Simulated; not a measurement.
Entries from a set of simulations; values are calculated unless marked as measured.

**Nb (Im-3m): electron–phonon coupling and resistivity**

It takes space group Im-3m (No. 229, cubic). Conventional cell: a = 3.309 Å, b = 3.309 Å, c = 3.309 Å, α = 90.00°, β = 90.00°, γ = 90.00°. Nearest to Nb lie 8 Nb at 2.87 Å.

- method: DFT PBE, scalar-relativistic, plane waves, PAW
- program: unnamed code
- settings of one run: cutoff 420 eV, 18×18×18 k-mesh, Methfessel-Paxton occupations, smearing width 0.2 eV, 24×24×24 scattering mesh, 6×6×6 q-mesh
- cost: 7 runs, 18 min in all on 4 threads of Arm Neoverse V1, shared host (the runs of this entry)
- notes: The program’s warnings: eigensolver not converged. In the run quoted no mode is imaginary at the wavevectors of the 6×6×6 mesh; another run of the session found or stopped at an imaginary mode. A coarser run stopped at an imaginary mode, so the soft modes hang on the meshes. Only scattering by harmonic phonons counts; impurities, grain boundaries and thermal expansion are left out.
- run: PBE, q 6×6×6, k 18×18×18, scattering 24×24×24
- coupling constant λ: 1.39
- log mean phonon energy ħω_log: 12.0 meV
- states at the Fermi level: 0.743 states/eV/spin/cell
- resistivity at 300 K: 17.7 μΩ cm
- Drude plasma energy: 9.08 eV
- resistivity times mean free path: 3.97 × 10⁻¹⁶ Ω m²
- Hall coefficient at 300 K: 8.1 × 10⁻¹¹ m³/C
- change between its two finest scattering meshes: λ 1 %, resistivity at 300 K 4 %
- time of that run: 15 min

On the last rung that gave a resistivity at the base settings (q 6×6×6, k 18×18×18, scattering 24×24×24), Nb (Im-3m) has λ = 1.4 and a phonon-limited resistivity of 17.7 μΩ cm at 300 K. The Sommerfeld coefficient follows from γ = (π²/3) k_B² N(E_F)(1 + λ) with both spins counted, 8.39 with the factor and 3.50 without (mJ/(mol K²), run with q 6×6×6, k 18×18×18, scattering 24×24×24).

[Hosts, paths, dates, database ids (printed as entryN), source tags and the programs' standing remarks are cut or masked in the printed files.]
